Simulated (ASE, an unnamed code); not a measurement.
# How settings change the result for void in ZrH (64 atoms), part 2 of 3

One fixed geometry of void in ZrH (64 atoms) is solved on a ladder of settings. A setting counts as converged where the r.m.s. difference of forces stays under 1 % of the r.m.s. force.

unnamed code; Kohn-Sham DFT, PBE, PAW (set soft_2), plane waves.

The cell: 32 Zr and 32 H. The main run has no spin polarisation.

So far. Step 3 (JTH PAW set (990 eV)): Forces differ from the reference by 0.65 meV/Å r.m.s., 0.21 % of their size. It took 5.5 min and 11 cycles; the reference's time can't be set against it, since the two runs asked for unlike analyses. Step 4 (Γ point alone): Forces differ from the reference by 89 meV/Å r.m.s., 28 % of their size, far over a tolerance of 1 %; the energy by +6.0 meV/atom and the pressure by -0.15 GPa. The setting is coarser than the default on purpose.

### 5. K-mesh 3×3×3

Large cells are often run on few k-points; this run checks whether the reference had enough.

File input.yaml:

```yaml
crystal:
  lattice:
    - [9.7284, 0.0, 0.0]
    - [0.0, 9.7284, 0.0]
    - [0.0, 0.0, 9.896]
  atoms:
    [... the 64 atom lines of step 2 ...]
kpoints:
  mp_grid: { grid: [3, 3, 3] }
hamiltonian:
  xc: pbe
scf:
  occupations: { method: fermi_dirac, width: 0.025 }
output:
  forces: true
  stress: true
  populations: intrinsic
  dos:
    method: { smearing: { sigma: 0.08 } }
    de: 0.1
    projected: { site_lists: { H: [H], Zr: [Zr] } }
  eigenvalues: true
```

Run with:

```console
$ dft run input.yaml --threads 4 --pin off --max-ram 8192MiB --backend cpu --events-out ev --progress --plain --runs-dir out
```

Numbers of over 12 decimals in the logs are rounded to 6 here.

Log:

```text
[...]
Crystal: 64 atoms, lattice volume = 936.575 Å³
Basis set: ecut = 420 eV, 18301 PW (Γ), exchange–correlation on 144×144×144 points (8 copies of the dense FFT grid, shifted against one another)
Bands: 272, of which v1, the nominal top of the filled ones, is band 208 counted from 1 (207 counted from 0)
Symmetry: 1 space group operations
[...]
k-points: 14 of 27 (time reversal used)
[...]
SCF iter   1: F=—  HF=-134407.277701 eV  |F-HF|=—  |Δ(HF+E_count)|=         —  Δρ=8.21e-3  dr2=2.80e0  ethr=1.77e-3  ⟨swp⟩=7.3  Hψ=15355  notcnv=0  defer=242
[...]
SCF iter   9: F=—  HF=-134407.140864 eV  |F-HF|=—  |Δ(HF+E_count)|=   2.40e-8  Δρ=2.47e-6  dr2=1.36e-7  ethr=3.25e-10  ⟨swp⟩=2.0  Hψ=3838  notcnv=0  defer=532
SCF iter  10: F=-134407.140864 eV  HF=-134407.140864 eV  |F-HF|=1.52e-8  |Δ(HF+E_count)|=  7.57e-10  Δρ=9.77e-7  dr2=2.36e-8  ethr=2.40e-11  ⟨swp⟩=12.1  Hψ=14977  notcnv=0
SCF 1 converged in 10 iterations: F = -134407.140864 eV  dr2 = 2.36e-8
[...]
SCF converged after 10 iterations
Free energy (F): -134407.140864 eV
[...]
Internal energy: -134407.053812 eV  (E = F + TS)
E sigma→0 (E₀):  -134407.097338 eV
Entropy (-TS):   -0.087052 eV (-1.360 meV/atom)
Fermi energy:    11.011492 eV
[...]
Σ components = -134407.140864   (vs F -134407.140864, Δ=0.00e0)
--- Forces (eV/Å), atoms counted from 1 ---
  atom   1  Zr    -0.07661067     0.71469578     0.17607766
  atom   2  Zr    -0.25250036     0.01686472    -0.06637788
  atom   3  H     -0.04628025    -0.03003835    -0.00166314
  atom   4  H     -0.16517757    -0.08855644     0.06000064
[...]
atom  64  H     -0.12576277    -0.16178022     0.05327323
  max |Σ_I F_I| component: 5.75e-5 eV/Å
--- Stress (GPa, compression-positive) ---
       -1.321886      -0.049662      -0.231078
       -0.049662      -1.458407       0.034839
       -0.231078       0.034839      -1.595622
  P = ⅓ Tr σ = -1.4586 GPa (-14.586 kbar)
--- Band table (eV; the first three rows and the last of 14) ---
[...]
--- intrinsic populations: 64 sites ---
  site symbol       q [e]
     0     Zr     11.7856
     1     Zr     11.8030
     2      H      1.1790
[...]
63      H      1.2069
  spilling = 0.000000 (of n_electrons = 416.000000)
```

It took 4.9 min on 4 threads of AMD EPYC 7R43, shared host; peak memory 5.7 GiB; 19 min of CPU time.

Forces differ from the reference by 19 meV/Å r.m.s., 5.9 % of their size, far over a tolerance of 1 %; the energy by -2.3 meV/atom and the pressure by -0.027 GPa. It took 4.9 min and 10 cycles; the reference's time can't be set against it, since the two runs asked for unlike analyses. This is the tighter run, so the reference isn't converged in this setting (nor is this run shown to be).

### 6. Cutoff 250 eV

The basis is cut, and this run measures the price in accuracy. It goes from 420 to 250 eV.

input.yaml, the sections that differ from step 5:

```yaml
kpoints:
  mp_grid: { grid: [2, 2, 2] }
output:
  forces: true
  stress: true
  populations: true
  dos:
    method: { smearing: { sigma: 0.1 } }
    de: 0.1
    projected: { site_lists: { H: [H], Zr: [Zr] } }
  eigenvalues: true
basis:
  ecutwfc: "250 eV"
# crystal, hamiltonian, scf: as in step 5
```

Log:

```text
Warning: basis.ecutwfc = 250 eV is below the records' recommended 420 eV, and the density's cutoff is lower with it unless basis.ecutrho_ratio is high enough to keep the records' density cutoff: compare with a run at a higher cutoff
[...]
Crystal: 64 atoms, lattice volume = 936.575 Å³
Basis set: ecut = 250 eV, 8401 PW (Γ), exchange–correlation on 108×108×108 points (8 copies of the dense FFT grid, shifted against one another)
Bands: 272, of which v1, the nominal top of the filled ones, is band 208 counted from 1 (207 counted from 0)
Symmetry: 1 space group operations
[...]
k-points: 8
[...]
SCF iter   1: F=—  HF=-134399.407552 eV  |F-HF|=—  |Δ(HF+E_count)|=         —  Δρ=1.16e-2  dr2=2.85e0  ethr=1.77e-3  ⟨swp⟩=6.6  Hψ=8577  notcnv=0  defer=100
[...]
SCF iter   9: F=-134399.257601 eV  HF=-134399.257601 eV  |F-HF|=1.00e-8  |Δ(HF+E_count)|=   3.13e-8  Δρ=1.13e-6  dr2=2.37e-8  ethr=2.40e-11  ⟨swp⟩=14.5  Hψ=8871  notcnv=0
SCF 1 converged in 9 iterations: F = -134399.257601 eV  dr2 = 2.37e-8
[...]
SCF converged after 9 iterations
Free energy (F): -134399.257601 eV
[...]
Internal energy: -134399.167588 eV  (E = F + TS)
E sigma→0 (E₀):  -134399.212594 eV
Entropy (-TS):   -0.090013 eV (-1.406 meV/atom)
Fermi energy:    11.008445 eV
[...]
--- Forces (eV/Å), atoms counted from 1 ---
  atom   1  Zr    -0.06726764     0.66351313     0.15856798
  atom   2  Zr    -0.23523448    -0.02547987    -0.07934488
  atom   3  H     -0.04583379    -0.02719469    -0.00145335
  atom   4  H     -0.15319765    -0.08497528     0.04764584
  atom   5  Zr     0.02675334     0.56718609    -0.18793017
  atom   6  Zr     0.63497260    -0.33479018     0.02327279
  atom   7  H      0.14383558    -0.09305603     0.02515625
  atom   8  H     -0.15399218     0.07643604    -0.17819648
  atom   9  Zr    -0.10249400    -0.62905287    -0.24344183
  atom  10  Zr     0.71180187    -0.18291254     0.09646377
  atom  11  H     -0.27021378    -0.11761288     0.41870671
  atom  12  H      0.05251699     0.02030869    -0.25773101
  atom  13  Zr    -0.14715744    -0.24011848    -0.11879410
  atom  14  Zr     0.20709939     0.00853927     0.04400102
[...]
atom  63  Zr    -0.55543048     0.07787055     0.18532539
  atom  64  H     -0.13085276    -0.16558442     0.05577392
  max |Σ_I F_I| component: 3.38e-5 eV/Å
--- Stress (GPa, compression-positive) ---
       -1.189172      -0.032208      -0.227078
       -0.032208      -1.189890       0.037444
       -0.227078       0.037444      -1.485353
  P = ⅓ Tr σ = -1.2881 GPa (-12.881 kbar)
--- Band table (eV; the first three rows and the last of 8) ---
[...]
--- Löwdin populations: 64 sites ---
  site symbol       q [e]
     0     Zr     11.7252
     1     Zr     11.7380
     2      H      1.1703
[...]
63      H      1.1958
  spilling = 0.006272 (of n_electrons = 416.000000)
```

The job ended after 41 s (4 threads; peak memory 3 GiB; 2.6 min of CPU time).

The program notes that the cutoff lies under the one recommended for these potentials.

Forces differ from the reference by 10 meV/Å r.m.s., 3.2 % of their size, over a tolerance of 1 %; the energy by +121 meV/atom and the pressure by +0.14 GPa. The setting is coarser than the default on purpose.

### 7. Support functions low

The cell is solved in localised support functions. The level low gives here a grid of 48×48×48 points and a radius of 3.72 Å.

This step: Kohn-Sham DFT, PBE, PAW (set soft_2), localised support functions (low) (unnamed code).

input.yaml, the sections that differ from step 6:

```yaml
scf:
  occupations: { method: fermi_dirac, width: 0.025 }
  eigensolver: { kind: { support_functions: { accuracy: low } } }
  max_iter: 150
output:
  forces: true
  stress: true
# crystal, kpoints, hamiltonian: as in step 6
# basis: removed
```

Log:

```text
Warning: scf.eigensolver.kind.support_functions: disabling space-group detection — the functions' gradient is summed over unrotated k-points, so no spatial operation reduces the k-mesh or symmetrises the density; time reversal is kept, so that k and −k are solved as one point where they differ and the mesh holds both, and exact exchange and, on two spinor components, a DFT+U term hold to it where the run has them: [...]
settings of this run that can trade accuracy for cost: scf.eigensolver.kind.support_functions; scf.eigensolver.kind.support_functions.accuracy: low [...]
[...]
Crystal: 64 atoms, lattice volume = 936.575 Å³
Basis set: ecut = 420 eV, 18301 PW (Γ), exchange–correlation on 144×144×144 points (8 copies of the dense FFT grid, shifted against one another)
Bands: 250, of which v1, the nominal top of the filled ones, is band 208 counted from 1 (207 counted from 0)
Symmetry: 1 space group operations
k-points: 8
[...]
Eigensolver: Support functions (low, 48×48×48 points, laid for a spacing of at most 0.237286 Å, radius 3.721883 Å, 1 site without an atom, 2 species' potentials softened for the grid, 2 wholly corrected for its errors in the mean over positions, 2 with the egg-box correction, energy correction by stochastic trace)
[...]
SCF iter   1: F=—  HF=-134396.487971 eV  |F-HF|=—  |Δ(HF+E_count)|=         —  Δρ=5.90e-2  dr2=7.96e1  ethr=1.00e-1
[...]
SCF iter  10: F=—  HF=-134407.034961 eV  |F-HF|=—  |Δ(HF+E_count)|=   3.37e-3  Δρ=3.24e-5  dr2=2.38e-5  ethr=3.19e-8  κ⁻¹=1.0e-6(r=7)
SCF iter  11: F=-134407.037549 eV  HF=-134407.037548 eV  |F-HF|=1.22e-6  |Δ(HF+E_count)|=   2.59e-3  Δρ=1.21e-5  dr2=3.66e-6  ethr=5.73e-9
SCF 1 converged in 11 iterations: F = -134407.073517 eV  dr2 = 3.66e-6
[...]
SCF converged after 11 iterations
Stability not checked: this state was not tested for a lower state beside it, because the mixer in use, unlike msr1, does not test its closes by its own steps (another_mixer; see scf.mixing.algorithm and scf.lower_state_search)
Free energy (F): -134407.073517 eV
[...]
Internal energy: -134406.984682 eV  (E = F + TS)
E sigma→0 (E₀):  -134407.029100 eV
Entropy (-TS):   -0.088835 eV (-1.388 meV/atom)
Fermi energy:    10.996233 eV
[...]
Σ components = -134407.073517   (vs F -134407.073517, Δ=0.00e0)
--- Forces (eV/Å), atoms counted from 1 ---
  atom   1  Zr    -0.06829504     0.70272633     0.16033616
  atom   2  Zr    -0.24825629    -0.02623061    -0.08101525
  atom   3  H     -0.04661015    -0.02923385    -0.00386538
  atom   4  H     -0.16393937    -0.09197630     0.05643331
[...]
atom  64  H     -0.13190061    -0.17030520     0.06043146
  max |Σ_I F_I| component: 5.76e-3 eV/Å
--- Stress (GPa, compression-positive) ---
       -1.249323      -0.032103      -0.232876
       -0.032104      -1.267852       0.044459
       -0.232876       0.044458      -1.786200
  P = ⅓ Tr σ = -1.4345 GPa (-14.345 kbar)
--- Band table (eV; the first three rows and the last of 8) ---
[...]
guard bands above this table: 34 of the run's 250 bands (output.publish_guard_bands: true publishes all)
[...]
```

Elapsed: 1.9 min, on 4 threads; peak memory 1.9 GiB; 7 min of CPU time.

The program notes that the band table was not solved further than the SCF left it and it switched symmetry off.

Keys that differ from the reference: support_functions.accuracy = "low" and scf.max_iter = 150.

Forces differ from the reference by 0.91 meV/Å r.m.s., 0.29 % of their size, well within a tolerance of 1 %; the energy by -1.3 meV/atom. It took 1.9 min and 11 cycles; the reference's time can't be set against it, since the two runs asked for unlike analyses.

### 8. Dispersion D4

Semilocal functionals miss long-range dispersion, so a term for it is added. Such a term doesn't depend on the density, so the levels stay.

This step: Kohn-Sham DFT, PBE+D4, PAW (set soft_2), plane waves (unnamed code).

input.yaml, the sections that differ from step 7:

```yaml
hamiltonian:
  xc: pbe
  dispersion: d4
scf:
  occupations: { method: fermi_dirac, width: 0.025 }
output:
  forces: true
  stress: true
  populations: true
  dos:
    method: { smearing: { sigma: 0.08 } }
    de: 0.1
    projected: { site_lists: { H: [H], Zr: [Zr] } }
  eigenvalues: true
# crystal, kpoints: as in step 7
```

Log:

```text
[...]
Crystal: 64 atoms, lattice volume = 936.575 Å³
Basis set: ecut = 420 eV, 18301 PW (Γ), exchange–correlation on 144×144×144 points (8 copies of the dense FFT grid, shifted against one another)
Bands: 272, of which v1, the nominal top of the filled ones, is band 208 counted from 1 (207 counted from 0)
Symmetry: 1 space group operations
[...]
k-points: 8
[...]
SCF iter   1: F=—  HF=-134416.410971 eV  |F-HF|=—  |Δ(HF+E_count)|=         —  Δρ=8.35e-3  dr2=2.64e0  ethr=1.77e-3  ⟨swp⟩=7.9  Hψ=9024  notcnv=0  defer=79
[...]
SCF iter   8: F=—  HF=-134416.235953 eV  |F-HF|=—  |Δ(HF+E_count)|=   3.18e-7  Δρ=2.99e-6  dr2=2.03e-7  ethr=3.23e-10  ⟨swp⟩=2.0  Hψ=3262  notcnv=0  defer=303
SCF iter   9: F=-134416.235953 eV  HF=-134416.235953 eV  |F-HF|=6.52e-9  |Δ(HF+E_count)|=   2.88e-8  Δρ=9.88e-7  dr2=1.68e-8  ethr=2.40e-11  ⟨swp⟩=14.4  Hψ=9341  notcnv=0
SCF 1 converged in 9 iterations: F = -134416.235953 eV  dr2 = 1.68e-8
[...]
SCF converged after 9 iterations
Free energy (F): -134416.235953 eV
[...]
Internal energy: -134416.146572 eV  (E = F + TS)
E sigma→0 (E₀):  -134416.191263 eV
Entropy (-TS):   -0.089381 eV (-1.397 meV/atom)
Fermi energy:    10.995778 eV
[...]
Σ components = -134416.235953   (vs F -134416.235953, Δ=0.00e0)
--- Forces (eV/Å), atoms counted from 1 ---
  atom   1  Zr    -0.06815242     0.69205258     0.16254095
  atom   2  Zr    -0.25096087    -0.02197349    -0.08680427
  atom   3  H     -0.04566063    -0.02779112    -0.00388037
  atom   4  H     -0.16049046    -0.08961060     0.05342255
[...]
atom  64  H     -0.12409042    -0.16596664     0.06190184
  max |Σ_I F_I| component: 2.09e-5 eV/Å
--- Stress (GPa, compression-positive) ---
       -2.856005      -0.029818      -0.231799
       -0.029818      -2.868353       0.041963
       -0.231799       0.041963      -3.334131
  P = ⅓ Tr σ = -3.0195 GPa (-30.195 kbar)
--- Band table (eV; the first three rows and the last of 8) ---
[...]
--- Löwdin populations: 64 sites ---
  site symbol       q [e]
     0     Zr     11.7187
     1     Zr     11.7317
     2      H      1.1736
[...]
63      H      1.1989
  spilling = 0.006481 (of n_electrons = 416.000000)
```

Run time: 90 s. Hardware: 4 threads; peak memory 5.5 GiB.

Forces differ from the reference by 6.3 meV/Å r.m.s., 2.0 % of their size; the pressure by -1.6 GPa.

### 9. Cutoff 500 eV

The basis is enlarged, to see how much basis error the reference still holds. It goes from 420 to 500 eV.

This step: Kohn-Sham DFT, PBE, PAW (set soft_2), plane waves (unnamed code).

input.yaml, the sections that differ from step 8:

```yaml
hamiltonian:
  xc: pbe
output:
  forces: true
  stress: true
  populations: true
  dos:
    method: { smearing: { sigma: 0.1 } }
    de: 0.1
    projected: { site_lists: { H: [H], Zr: [Zr] } }
  eigenvalues: true
basis:
  ecutwfc: "500 eV"
# crystal, kpoints, scf: as in step 8
```

Log:

```text
[...]
Crystal: 64 atoms, lattice volume = 936.575 Å³
Basis set: ecut = 500 eV, 23801 PW (Γ), exchange–correlation on 144×144×150 points (8 copies of the dense FFT grid, shifted against one another)
Bands: 272, of which v1, the nominal top of the filled ones, is band 208 counted from 1 (207 counted from 0)
Symmetry: 1 space group operations
[...]
k-points: 8
[...]
SCF iter   1: F=—  HF=-134407.229433 eV  |F-HF|=—  |Δ(HF+E_count)|=         —  Δρ=8.37e-3  dr2=2.64e0  ethr=1.77e-3  ⟨swp⟩=8.5  Hψ=9068  notcnv=0  defer=87
[...]
SCF iter   8: F=—  HF=-134407.054633 eV  |F-HF|=—  |Δ(HF+E_count)|=   3.07e-7  Δρ=2.93e-6  dr2=1.91e-7  ethr=3.24e-10  ⟨swp⟩=2.0  Hψ=3263  notcnv=0  defer=303
SCF iter   9: F=-134407.054633 eV  HF=-134407.054633 eV  |F-HF|=6.23e-9  |Δ(HF+E_count)|=   2.75e-8  Δρ=9.70e-7  dr2=1.61e-8  ethr=2.40e-11  ⟨swp⟩=15.1  Hψ=9595  notcnv=0
SCF 1 converged in 9 iterations: F = -134407.054633 eV  dr2 = 1.61e-8
[...]
SCF converged after 9 iterations
Free energy (F): -134407.054633 eV
[...]
Internal energy: -134406.965256 eV  (E = F + TS)
E sigma→0 (E₀):  -134407.009945 eV
Entropy (-TS):   -0.089377 eV (-1.397 meV/atom)
Fermi energy:    10.995620 eV
[...]
Σ components = -134407.054633   (vs F -134407.054633, Δ=0.00e0)
--- Forces (eV/Å), atoms counted from 1 ---
  atom   1  Zr    -0.06831664     0.70293112     0.15995505
  atom   2  Zr    -0.24791385    -0.02643228    -0.08143841
  atom   3  H     -0.04654693    -0.02915136    -0.00393688
  atom   4  H     -0.16389560    -0.09200799     0.05648770
[...]
atom  64  H     -0.13217702    -0.17023279     0.06006607
  max |Σ_I F_I| component: 2.17e-5 eV/Å
--- Stress (GPa, compression-positive) ---
       -1.251935      -0.031967      -0.232945
       -0.031967      -1.272090       0.045036
       -0.232945       0.045036      -1.792265
  P = ⅓ Tr σ = -1.4388 GPa (-14.388 kbar)
--- Band table (eV; the first three rows and the last of 8) ---
[...]
--- Löwdin populations: 64 sites ---
  site symbol       q [e]
     0     Zr     11.7186
     1     Zr     11.7316
     2      H      1.1736
[...]
63      H      1.1989
  spilling = 0.006483 (of n_electrons = 416.000000)
```

It took 2 min on 4 threads; peak memory 6.5 GiB.

Forces differ from the reference by 0.32 meV/Å r.m.s., 0.10 % of their size, well within a tolerance of 1 %; the energy by -0.97 meV/atom. It took 2 min and 9 cycles; the reference's time can't be set against it, since the two runs asked for unlike analyses.

### 10. Cost against change

Differences are against the plane-wave reference (Kohn-Sham DFT, PBE, PAW (set soft_2), plane waves), whose r.m.s. force component is 0.319 eV/Å. Energies are set beside the reference only for runs with its functional, potentials and electron count. The program adds a Pulay correction for the finite basis to its stress, so pressure follows the cutoff otherwise than in a code without one. Times are for 4 threads of AMD EPYC 7R43, shared host. The reference's time includes the DOS, ELF and grids, which some other runs skip.

```
                  run  Δ force, r.m.s. (meV/Å)  share of r.m.s. force (%)  Δ energy (meV/atom)  Δ pressure (GPa)  cycles     time  host memory (GiB)
            reference                        -                          -                    -                 -       9     78 s                5.5
 JTH PAW set (990 eV)                    0.654                      0.205                    -           -0.0175      11  5.5 min                7.4
        Γ point alone                     89.3                       28.0                 6.03            -0.151       9     14 s                1.2
         k-mesh 3×3×3                     19.0                       5.95                -2.31           -0.0272      10  4.9 min                5.7
        cutoff 250 eV                     10.3                       3.24                  121             0.143       9     41 s                3.0
support functions low                    0.914                      0.286                -1.26            -0.003      11  1.9 min                1.9
        dispersion D4                     6.32                       1.98                    -             -1.59       9     90 s                5.5
        cutoff 500 eV                    0.324                      0.102               -0.965           -0.0073       9    2 min                6.5
```

(Continued in part 3 of 3.)

[Logs are printed without paths, hosts, clocks, repeated set-up lines and the standing remarks that a program may print on its own settings, such as how far it seeks lower states.]

[Hosts, paths, dates, database ids (printed as entryN), source tags and the programs' standing remarks are cut or masked in the printed files.]
